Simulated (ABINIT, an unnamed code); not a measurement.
Two runs on KRb2ScF6 (Fm-3m).

```xyz
10
Lattice="0.0000 4.5095 4.5095 4.5095 0.0000 4.5095 4.5095 4.5095 0.0000" Properties=species:S:1:pos:R:3 pbc="T T T"
K     4.5095    4.5095    4.5095
Rb    2.2547    2.2547    2.2547
Rb    6.7642    6.7642    6.7642
Sc    0.0000    0.0000    0.0000
F     1.9842    4.5095    4.5095
F     4.5095    1.9842    4.5095
F     7.0348    4.5095    4.5095
F     4.5095    7.0348    4.5095
F     4.5095    4.5095    1.9842
F     4.5095    4.5095    7.0348
```

The cell and positions come from the Crystallography Open Database and are kept as given unless a step says otherwise.

The first (ABINIT, G0W0 on LDA, norm-conserving files, 2×2×2 mesh, 193 bands, screening to 141.5 eV, Godby-Needs plasmon pole) moved the gap on the mesh from 6.25 eV to 9.83 eV.

**Question.** What gap does the second give (ABINIT, G0W0 on LDA, norm-conserving files, 2×2×2 mesh, 193 bands, screening to 141.5 eV, contour deformation)?

9.79 eV, that is −0.04 eV from the first. These two treatments agree here; that need not hold for other pole counts or grids.

In the G0W0 run levels were corrected at 1 k point alone, so a gap called «on the mesh» is the least over those, and an edge elsewhere would be missed.

The 2×2×2 mesh is coarse for this cell, which bears on the long-range parts of exchange and screening.

Wall times in the study that this comes from, which may hold more runs than are used here (ABINIT, LDA, KRb2ScF6, 10 atoms, cutoff 36 Ha), on shared hosts:

| run | k-mesh | bands | screening cutoff | frequencies | hardware | wall time |
| --- | --- | --- | --- | --- | --- | --- |
| SCF | 4×4×4 | – | – | – | 8 MPI ranks of Intel Xeon 6975P-C (Granite Rapids) | 38 s |
| states at fixed density | 2×2×2 | 456 | – | – | 3 MPI ranks × 2 threads of Intel Xeon 6975P-C (Granite Rapids) | 5.6 min |
| screening | 2×2×2 | 193 | 5.2 Ha | plasmon pole | 8 MPI ranks of Intel Xeon 6975P-C (Granite Rapids) | 56 s |
| G0W0 self-energy | 2×2×2 | 193 | 5.2 Ha | plasmon pole | 8 MPI ranks of Intel Xeon 6975P-C (Granite Rapids) | 16 s |
| screening | 2×2×2 | 193 | 5.2 Ha | – | 8 MPI ranks of Intel Xeon 6975P-C (Granite Rapids) | 96 s |
| G0W0 self-energy | 2×2×2 | 193 | 5.2 Ha | contour deformation | 8 MPI ranks of Intel Xeon 6975P-C (Granite Rapids) | 13 s |

Each time is that of one step. Some steps read the files of earlier runs, which need not all be listed here.

[Paths, hosts, dates, memory and timing lines, banners, echoed tables and standing remarks are left out of the program output.]

[Logs are printed without paths, hosts, clocks, repeated set-up lines and the standing remarks that a program may print on its own settings, such as how far it seeks lower states.]

[Runs of the session that timed out or met a known fault of the program may be left out.]

[Hosts, paths, dates, database ids (printed as entryN), source tags and the programs' standing remarks are cut or masked in the printed files.]

[G0W0 gaps are taken among the corrected bands and points alone; a level outside them can change the order at an edge.]

[Where the unnamed code stands beside ABINIT at settings called matched, ABINIT's density can come from a denser mesh and the files from another edition; pairs whose starting gaps differed by over 0.03 eV were left out, so agreement reads better than it is.]
